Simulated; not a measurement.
Records of electronic-structure calculations.

AlFe3 (Pm-3m) as a reference phase. The structure is cubic, space group Pm-3m (No. 221). Conventional cell: a = 3.599 Å, b = 3.599 Å, c = 3.599 Å, α = 90.00°, β = 90.00°, γ = 90.00°. Nearest to Al lie 12 Fe at 2.54 Å. Nearest to Fe lie 8 Fe at 2.54 Å and 4 Al at 2.54 Å. Farther neighbours are not listed. The calculation used plane-wave PAW DFT, PBEsol; relaxation of a reference phase for chemical potentials; PAW set soft_1, with cutoff 420 eV, 11×11×11 k-mesh, smearing width 0.05 eV, PAW set soft 1, starting moments 0 4 4 4 μB. The formation energy from Al (fcc) and Fe (bcc) is -0.177 eV/atom. The volume per atom, start and end is 12.05 and 11.65 Å³ and the cell vectors at the end, lengths are 3.599, 3.599, 3.599 Å. The total moment per atom is 1.68 μB. It took 1 run, 15 s in all on 4 threads of Arm Neoverse V2, shared host (the runs of this entry). The cell shrank by 3.3 % in volume. The energy per atom is on the program's own zero and has a meaning only in differences between runs alike. The run is spin-polarised, with a total moment of 6.71 μB a cell (absolute 7.10).

[Hosts, paths, dates, database ids (printed as entryN), source tags and the programs' standing remarks are cut or masked in the printed files.]
